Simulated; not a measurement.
# CaWO4 (I4_1/a):H_i (+1), local modes and isotope shifts

Which modes are local to H_i in CaWO4 (I4_1/a), and how do they shift with mass?

Calculated with an electronic-structure code; plane-wave PAW DFT, PBEsol; finite-displacement force constants among the atoms nearest to a defect, the others at rest.

## 1. Set-up

The cell holds 97 atoms: 16 Ca, 16 W, 64 O and 1 H. Cell: a = 10.446 Å, b = 10.446 Å, c = 11.255 Å, α = 90.0°, β = 90.0°, γ = 90.0°. It derives from CaWO4 (space group I4_1/a). Nearest the centre at fractional (0.750, 0.500, 0.535): H97 at 1.08 Å, O84 at 1.79 Å, O57 at 1.87 Å, O65 at 2.03 Å, O92 at 2.11 Å, O95 at 2.36 Å, O70 at 2.36 Å, W78 at 2.50 Å. The cell carries charge +1.

The cell's shortest repeat is 10.4 Å.

## 2. Vibrational modes, charge +1

Displacing only the atoms next to the defect is far cheaper than the whole cell and serves for modes that stay there; each atom costs up to six self-consistent solves.

The 6 atoms nearest to the defect's light atom are displaced in turn, the others stay at rest.

Input file phon.qp1/input.yaml:

```yaml
crystal:
  lattice:
    - [10.44608257, 0.0, 0.0]
    - [0.0, 10.44608257, 0.0]
    - [0.0, 0.0, 11.25480053]
  atoms:
    - { symbol: Ca, position: [0.00029605999, 0.24589671306, 0.75285465341] }
    - { symbol: Ca, position: [0.24963690318, -0.0002755623, 0.25186861686] }
[... 13 atom lines left out ...]
    - { symbol: O, position: [0.42880075367, 0.376728994, 0.33365575314] }
    - { symbol: O, position: [0.13544272007, 0.41736885965, 0.66490873302] }
[... 4 atom lines left out ...]
    - { symbol: O, position: [0.37611171806, 0.32926197965, 0.5888549778] }
[... 2 atom lines left out ...]
    - { symbol: Ca, position: [-0.00087442194, 0.74758765415, 0.75207027024] }
[... 1 atom line left out ...]
    - { symbol: Ca, position: [0.01085641067, 0.49229078628, 0.5048044666] }
[... 9 atom lines left out ...]
    - { symbol: O, position: [0.07335230973, 0.61894917793, 0.33420829667] }
[... 6 atom lines left out ...]
    - { symbol: O, position: [0.37185318642, 0.58074299399, 0.66468406633] }
[... 2 atom lines left out ...]
    - { symbol: O, position: [0.12917404311, 0.6693385336, 0.58802850218] }
[... 1 atom line left out ...]
    - { symbol: Ca, position: [0.5036441686, 0.25217545309, 0.75132285332] }
[... 6 atom lines left out ...]
    - { symbol: W, position: [0.75393187656, 0.25315973697, 0.49585088496] }
    - { symbol: O, position: [0.68381114376, 0.39034662446, 0.41855159108] }
[... 1 atom line left out ...]
    - { symbol: O, position: [0.58226740526, 0.38407608205, 0.91032990067] }
    - { symbol: O, position: [0.82773677499, 0.12689382821, 0.41202201862] }
    - { symbol: O, position: [0.58193903099, 0.14219274997, 0.34034729476] }
    - { symbol: O, position: [0.83034236398, 0.37446126453, 0.83937922192] }
[... 1 atom line left out ...]
    - { symbol: O, position: [0.92428787352, 0.36426734998, 0.33816951966] }
    - { symbol: O, position: [0.63350338859, 0.43042713132, 0.66429265234] }
[... 4 atom lines left out ...]
    - { symbol: O, position: [0.87634148061, 0.32093342046, 0.58600199104] }
    - { symbol: O, position: [0.63204290396, 0.18124864225, 0.58406797324] }
[... 1 atom line left out ...]
    - { symbol: Ca, position: [0.50028323945, 0.75384512774, 0.75228094233] }
    - { symbol: Ca, position: [0.75021479416, 0.49415247672, 0.23464646011] }
    - { symbol: Ca, position: [0.49665762929, 0.50162399699, 0.50166530156] }
[... 2 atom lines left out ...]
    - { symbol: W, position: [0.75292228201, 0.50062506806, 0.75739319765] }
[... 1 atom line left out ...]
    - { symbol: W, position: [0.7476172243, 0.75412792746, 0.48964498361] }
    - { symbol: O, position: [0.67007226809, 0.88323491097, 0.41514639961] }
[... 2 atom lines left out ...]
    - { symbol: O, position: [0.82039413074, 0.59918445747, 0.42265310115] }
    - { symbol: O, position: [0.58646573187, 0.64066205473, 0.34205097567] }
[... 1 atom line left out ...]
    - { symbol: O, position: [0.67237523605, 0.62577555385, 0.83807646603] }
    - { symbol: O, position: [0.90591124747, 0.84114211169, 0.34817778538] }
[... 1 atom line left out ...]
    - { symbol: O, position: [0.87851110477, 0.66419598416, 0.16015739059] }
[... 1 atom line left out ...]
    - { symbol: O, position: [0.87377572262, 0.57255707608, 0.66739121259] }
[... 1 atom line left out ...]
    - { symbol: O, position: [0.86556330782, 0.82128653732, 0.58312065834] }
    - { symbol: O, position: [0.63028510919, 0.68442074777, 0.58152202227] }
[... 1 atom line left out ...]
    - { symbol: H, position: [0.76437954369, 0.52138715234, 0.44216263873] }
  host:
    repeats: [2, 2, 1]
    atoms:
      - { symbol: Ca, position: [0.0, 0.5, 0.75] }
      - { symbol: Ca, position: [0.5, 0.0, 0.25] }
      # ... 22 more atoms of the perfect host
total_charge: 1
basis:
  ecutwfc: 420
  xc_grid: 2
hamiltonian:
  xc: pbesol
kpoints:
  mp_grid: { grid: [1, 1, 1] }
scf:
  occupations: { method: fermi_dirac, width: 0.01 }
  max_iter: 60
output: {}
checkpoint:
  read: "../qp1.relax_smeared.run"
  write: "../phon.qp1.run"
  compress: false
  write_wavefunctions: false
  write_every: 100000
phonons:
  supercell: [1, 1, 1]
  displaced_sites: [56, 73, 79, 83, 84, 96]
```

On the command line:

```console
$ dft run input.yaml --threads 4 --pin off --max-ram 7536MiB --backend cpu --events-out ev --progress --plain --runs-dir out
```

Numbers of over 12 decimals in the logs are rounded to 6 here.

What it wrote:

```text
[... repeated set-up lines and file paths are left out, and long positions are rounded to six places ...]
Engine: dft, aarch64-unknown-linux-gnu
Pseudopotentials: kind: paw
Pseudopotential: Ca, paw, valence charge 10, recommended cutoff 420 eV (normal), Ca.paw
Pseudopotential: W, paw, valence charge 14, recommended cutoff 420 eV (normal), W.paw
Pseudopotential: O, paw, valence charge 6, recommended cutoff 420 eV (normal), O.paw
Pseudopotential: H, paw, valence charge 1, recommended cutoff 420 eV (normal), H.paw
Functional definition: PBEsol
  exchange = pbesol_x
  correlation = pbesol_c
Crystal: 97 atoms, lattice volume = 1228.131 Å³
Basis set: ecut = 420 eV, 24001 PW (Γ), exchange–correlation on 144×144×160 points (8 copies of the dense FFT grid, shifted against one another)
Bands: 481, of which v1, the nominal top of the filled ones, is band 384 counted from 1 (383 counted from 0)
Symmetry: 1 space group operations
k-points: 1
Non-local potential: Ca, projectors of the file, l = 0: 3, l = 1: 2, l = 2: 2
Non-local potential: W, projectors of the file, l = 0: 3, l = 1: 2, l = 2: 2, l = 3: 1
Non-local potential: O, projectors of the file, l = 0: 2, l = 1: 2, l = 2: 1
Non-local potential: H, projectors of the file, l = 0: 2, l = 1: 1
PAW form: soft (Blöchl's): semilocal exchange-correlation on the pseudo side does not see the compensation charge
PAW frozen core: Ca, regenerated for the run's functional, and the local potential with it (the file was generated under x = pbe(κ = 0.804, μ = 0.219515), c = pbe(β = 0.066725))
PAW frozen core: W, regenerated for the run's functional, and the local potential with it (the file was generated under x = pbe(κ = 0.804, μ = 0.219515), c = pbe(β = 0.066725))
PAW frozen core: O, regenerated for the run's functional, and the local potential with it (the file was generated under x = pbe(κ = 0.804, μ = 0.219515), c = pbe(β = 0.066725))
PAW one-centre angular grid: Ca, 110 points (default); XC on 64 Gauss nodes
PAW one-centre angular grid: W, 590 points (default); XC on 64 Gauss nodes
PAW one-centre angular grid: O, 110 points (default); XC on 64 Gauss nodes
PAW one-centre angular grid: H, 110 points (default); XC on 64 Gauss nodes
Initial density: read from a saved state, or passed on in memory by an earlier SCF of this step, an earlier step, the calling program or the single point that the run made first
Stability of the state it starts from, as read at its close in the unpolarized treatment: not read negative (Ritz values of 1 − χ₀K, real part plus size of imaginary part, from 1.2 to 1.8, by its mixing steps under no symmetry)
Initial wavefunctions: those read from a saved state, or passed on in memory by an earlier step or the calling program
Functional: x = pbesol(κ = 0.804, μ = 0.123457), c = pbesol(β = 0.046)
iter 1 solved again at ethr=3.34e-12 eV; its pass at ethr=3.10e-3 eV (dr2=2.57e-8 eV) is discarded
SCF iter   1: F=—  HF=-228819.238735 eV  |F-HF|=—  |Δ(HF+E_count)|=         —  Δρ=1.41e-6  dr2=2.57e-8  ethr=3.34e-12  ⟨swp⟩=3.0  Hψ=1342  notcnv=0
preconditioner: auto → Resta (q_TF=auto, 2.523 Å⁻¹)  ε∞=4.5  [insulator: Δε(μ)=3.629 eV  Ē_g=13.924 eV  σ=0.010 eV  W_gap=1.00  n_scr=320 (ndim 8)  ℏωp=26.1 eV  f_vac=0.035  D(μ)=0.00/eV (n_scr^D=0)  ε∞_Penn≈4.5]
SCF iter   2: F=—  HF=-228819.238735 eV  |F-HF|=—  |Δ(HF+E_count)|=  1.75e-10  Δρ=7.67e-7  dr2=8.31e-9  ethr=3.34e-12  ⟨swp⟩=2.0  Hψ=735  notcnv=0
SCF iter   3: F=—  HF=-228819.238735 eV  |F-HF|=—  |Δ(HF+E_count)|=  5.53e-10  Δρ=4.25e-7  dr2=3.21e-9  ethr=1.08e-12  ⟨swp⟩=2.0  Hψ=721  notcnv=0
SCF iter   4: F=—  HF=-228819.238735 eV  |F-HF|=—  |Δ(HF+E_count)|=   1.14e-9  Δρ=2.89e-7  dr2=1.17e-9  ethr=1.00e-12  ⟨swp⟩=1.0  Hψ=481  notcnv=0
SCF iter   5: F=-228819.238735 eV  HF=-228819.238735 eV  |F-HF|=8.73e-11  |Δ(HF+E_count)|=  8.73e-11  Δρ=5.58e-8  dr2=6.03e-11  ethr=1.00e-12  ⟨swp⟩=4.0  Hψ=1789  notcnv=0
[...]
SCF 8 converged in 9 iterations: F = -228819.238701 eV  dr2 = 5.48e-12
[...]
SCF 9 converged in 8 iterations: F = -228819.238698 eV  dr2 = 3.00e-12
[...]
SCF 10 converged in 11 iterations: F = -228819.238664 eV  dr2 = 1.81e-12
[...]
SCF 11 converged in 7 iterations: F = -228819.238677 eV  dr2 = 2.38e-12
[...]
SCF 12 converged in 9 iterations: F = -228819.238693 eV  dr2 = 4.32e-12
[...]
SCF 13 converged in 8 iterations: F = -228819.238697 eV  dr2 = 2.51e-12
[...]
SCF 14 converged in 11 iterations: F = -228819.238551 eV  dr2 = 1.04e-12
[...]
SCF 33 converged in 7 iterations: F = -228819.238668 eV  dr2 = 1.22e-12
[...]
SCF 34 converged in 10 iterations: F = -228819.238632 eV  dr2 = 5.94e-12
[...]
SCF 35 converged in 7 iterations: F = -228819.238625 eV  dr2 = 1.30e-12
[...]
SCF 36 converged in 10 iterations: F = -228819.238693 eV  dr2 = 1.80e-12
[...]
SCF 37 converged in 7 iterations: F = -228819.238712 eV  dr2 = 1.41e-12
SCF converged after 5 iterations
Free energy (F): -228819.238735 eV
Harris-Foulkes:  -228819.238735 eV  (|F-HF|=8.73e-11)
Internal energy: -228819.238735 eV  (E = F + TS)
E sigma→0 (E₀):  -228819.238735 eV
Fermi energy:    9.301247 eV
--- Per-component energies (eV) ---
  E_band       = -6249.510837
  E_kinetic    = 22779.007244
  E_local      = -50405.237096  (includes V_loc(G=0)·N_el)
  E_nonlocal   = 4156.052488
  E_hartree    = 17522.663525
  E_xc         = -11053.509384
  E_vxc        = -12489.041608  (∫ρ·V_xc dr)
  E_paw        = -158102.668812  (= ΣΔE_a)
  E_vpaw       = -5335.773315  (= ΣTr[D̂ρ^β])
  E_aug_tail   = 0.154253  (compensation charges beyond the density's cutoff)
  E_ewald      = -53723.408763
  E_core_change = 7.707810  (= ΣΔE_core)
  E_smearing   = -0.000000  (= −TS)
  E_closure    = 0.000000  (closes the sum)
  E_deformation_potential = 17.165416  (in the stress; not in F)
  Σ components = -228819.238735   (vs F -228819.238735, Δ=0.00e0)
--- Forces (eV/Å), atoms counted from 1 ---
  atom   1  Ca     0.00056879    -0.00043480     0.00042193
  atom   2  Ca    -0.00039188     0.00001516    -0.00023723
  [... 53 atoms left out ...]
  atom  56  W     -0.00094615     0.00236022    -0.00120095
  atom  57  O      0.00057724    -0.00261452    -0.00072234
  [... 7 atoms left out ...]
  atom  65  O     -0.00110613    -0.00030109    -0.00038048
  [... 4 atoms left out ...]
  atom  70  O     -0.00103843    -0.00066188    -0.00024444
  [... 4 atoms left out ...]
  atom  75  Ca     0.00129951    -0.00095547    -0.00165460
  [... 2 atoms left out ...]
  atom  78  W      0.00119874    -0.00027676    -0.00085709
  [... 5 atoms left out ...]
  atom  84  O      0.00175687     0.00121025    -0.00387610
  [... 7 atoms left out ...]
  atom  92  O     -0.00011171    -0.00057209     0.00014013
  [... 2 atoms left out ...]
  atom  95  O     -0.00008817    -0.00057990    -0.00009754
  [... 1 atom left out ...]
  atom  97  H     -0.00158577    -0.00237327     0.00144635
  max |Σ_I F_I| component: 8.87e-7 eV/Å
--- Band table (eV) ---
  k-point 0: bands = ["-66.5831", "-66.2031", "-66.1576", "-66.0875", [... 473 left out ...] "15.2216", "15.2309", "15.2421", "15.2713"]
--- Phonons: 36 displaced members + reference (amplitude 0.0025 Å, Σ member SCF iterations 312) ---
  symmetry images taken by strict's conditions (phonons.symmetry_images: auto; settled by no image being taken that strict refuses)
  force constants formed among 6 of 97 sites (O 56, Ca 73, W 79, O 83, O 84, H 96); the other 91 at rest. The modes move the named sites alone.
  the frequencies, the zero-point energy and the sums are of the block with the acoustic sum rule laid on its rows. Row sums over every site: 2.4e-4 eV/Å² at the most
  transpose residual: 3.0e-4 eV/Å²
  largest component of a force at the reference: 3.9e-3 eV/Å on a named site, 2.7e-3 eV/Å on a site at rest
  frequencies among the named sites at Γ of the cell (cm⁻¹): 185.28 200.26 220.23 221.57 260.84 265.84 279.38 287.78 309.80 330.14 350.63 385.38 630.45 714.95 776.82 1003.01 1081.26 2744.91
  unstable modes among the named sites: 0
  frequencies as built, with no sum rule (cm⁻¹): 185.28 200.26 220.23 221.57 260.83 265.84 279.38 287.77 309.80 330.14 350.63 385.38 630.45 714.95 776.82 1003.00 1081.25 2744.91
  zero-point energy: 0.635329 eV/cell   skipped modes (ω ≤ 0): 0
  not written: the harmonic force-constant file, the file of eigenvectors (these modes' are written with the force constants), the density of states and the dispersion, which are of every site
```

Elapsed: 9 min, on 4 threads of Arm Neoverse V2, shared host; peak memory 1.9 GiB.

Frequencies (cm⁻¹): 185, 200, 220, 222, 261, 266, 279, 288, 310, 330, 351, 385, 630, 715, 777, 1003, 1081, 2745.

The highest modes, neighbours within 0.3 cm⁻¹ together, with the atoms that hold the largest share of the mass-weighted motion:

| mode (cm⁻¹) | modes | mostly on | share |
| --- | --- | --- | --- |
| 2745 | 1 | H97 | 0.93 |
| 1081 | 1 | H97 | 0.96 |
| 1003 | 1 | H97 | 0.92 |
| 777 | 1 | O85 | 0.93 |
| 715 | 1 | O57 | 0.87 |
| 630 | 1 | O84 | 0.84 |
| 385 | 1 | 3 O atoms | 0.93 |
| 351 | 1 | 3 O atoms | 0.86 |
| 330 | 1 | 3 O atoms | 0.69 |
| 310 | 1 | O85 | 0.57 |
| 288 | 1 | O57 | 0.55 |
| 279 | 1 | 2 O atoms | 0.58 |

Displacements in the mode at 2745 cm⁻¹, the longest set to 1:

```csv
atom,x,y,z
H97,0.57,0.77,-0.28
O84,-0.04,-0.05,0.02
```

The same force constants with one atom's mass changed (harmonic; one of equivalent atoms and modes; a selection: the three modes with most weight on each atom were tried, and rows pass where the shift fits the atom's share). 0.113 u is the muon, whose zero-point motion makes the harmonic value poor.

| atom | mass (u) | new mass (u) | mode (cm⁻¹) | with the new mass (cm⁻¹) | old over new |
| --- | --- | --- | --- | --- | --- |
| H97 | 1.008 | 0.113 | 2745 | 7946 | 0.345 |
| H97 | 1.008 | 0.113 | 1081 | 3183 | 0.340 |
| H97 | 1.008 | 2.014 | 2745 | 2006 | 1.369 |
| H97 | 1.008 | 2.014 | 1081 | 790 | 1.368 |
| H97 | 1.008 | 3.016 | 2745 | 1691 | 1.623 |
| H97 | 1.008 | 3.016 | 1081 | 678 | 1.595 |
| O57 | 15.999 | 17.999 | 715 | 680 | 1.052 |
| O84 | 15.999 | 17.999 | 630 | 600 | 1.051 |
| O84 | 15.999 | 17.999 | 385 | 377 | 1.023 |
| O57 | 15.999 | 17.999 | 351 | 344 | 1.019 |
| O57 | 15.999 | 17.999 | 288 | 280 | 1.026 |

## 3. Summary of results

```
atoms displaced      : 6
highest modes        : 2745, 1081, 1003, 777 cm⁻¹
highest mode lies on : H97, share 0.93
```

**Reading.** The highest mode among the displaced atoms lies at 2745 cm⁻¹, with a share of 0.93 on H97. More than 3 % above the host's highest zone-centre mode (906 cm⁻¹, from a linear-response run of the host's unit cell, which may be at another functional or a lower cutoff, so it is good to some per cent) lie 2745 cm⁻¹ (H97), 1081 cm⁻¹ (H97), 1003 cm⁻¹ (H97). A mode above the host's spectrum can't spread into the crystal, and holding atoms can only lower the highest mode, so that one is local unless the host has higher modes off the zone centre. In the relaxed cell the nearest neighbours of H97 are O84 at 1.03 Å, O57 at 1.63 Å and Ca74 at 2.36 Å. Deuterium moves the 2745 cm⁻¹ mode to 2006 cm⁻¹, a ratio of 1.369 against √2 = 1.414 for a hydrogen on a fixed wall. These values are harmonic: anharmonicity lowers a free stretch of hydrogen by some per cent, and for hydrogen in a short hydrogen bond or a bridge it is much larger. Limits: harmonic modes at zero temperature, the far atoms held, one cell of 97 atoms sampled at the zone centre, and PBEsol's own bond lengths, which move frequencies by a few per cent.

[Logs are printed without paths, hosts, clocks, repeated set-up lines and the standing remarks that a program may print on its own settings, such as how far it seeks lower states.]

[Hosts, paths, dates, database ids (printed as entryN), source tags and the programs' standing remarks are cut or masked in the printed files.]

[For some hosts the program warned that the k-mesh of the response run may be too coarse for force constants and the static dielectric constant; such warnings are not shown here.]
